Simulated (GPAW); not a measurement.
TlCl (Pm-3m): how ε∞ follows the gap

The empty bands of TlCl (Pm-3m) are shifted up rigidly by Δ, and ε∞ is computed for each shift.

Cell: a, b, c = 3.834, 3.834, 3.834 Å (primitive vectors), 2 atoms.

Method: GPAW 26.7.0, PBE, RPA, k-mesh 9×9×9, local fields up to 50 eV, Lorentzian half width 0.15 eV.

Launch of the response step: `OMP_NUM_THREADS=1 python df.py`. The series took 95 s in all, its band step included, on 1 thread of Arm Neoverse V1, with other jobs on the host.

| Δ (eV) | ε∞ |
| --- | --- |
| 0.00 | 4.989 |
| 0.40 | ? |
| 0.80 | 4.507 |
| 1.20 | 4.313 |
| 1.60 | 4.143 |
| 2.00 | 3.991 |

With one effective transition at E₀ and fixed dipole strength, ε∞ − 1 = A/(E₀ + Δ), so 1/(ε∞ − 1) is linear in Δ.

Working, on the rows shown:

| x = Δ (eV) | y = 1/(ε∞ − 1) |
| --- | --- |
| 0 | 0.250689 |
| 0.8 | 0.285144 |
| 1.2 | 0.301841 |
| 1.6 | 0.318167 |
| 2 | 0.334336 |

Means: x̄ = 1.12, ȳ = 0.29804. Σ(x − x̄)(y − ȳ) = 0.09907, Σ(x − x̄)² = 2.368. Slope = 0.09907 / 2.368 = 0.04184; intercept = ȳ − slope · x̄ = 0.25118. Turned back into ε∞, the line misses the rows shown by at most 0.0078.

Fill in the last column of the withheld row.

At x = 0.4 the line gives y = 0.26791, that is 4.733. The run gave 4.730, so the interpolation is off by 0.0025, 0.3 % of the range in the table.

Refitted with all rows, the slope is 0.0418 and the intercept 0.25125. These give E₀ = intercept/slope = 6.0 eV, far above the least direct gap of 2.32 eV: most of the screening comes from transitions well over the edge. Over the first step ε∞ falls by 13 % per eV. The cell comes from an older database entry, whose edges can be off by a per cent or so. Excitons are left out. The values come from a sum over the points of one k-mesh and carry its error, which grows as the direct gap shrinks. Spin-orbit coupling is left out.
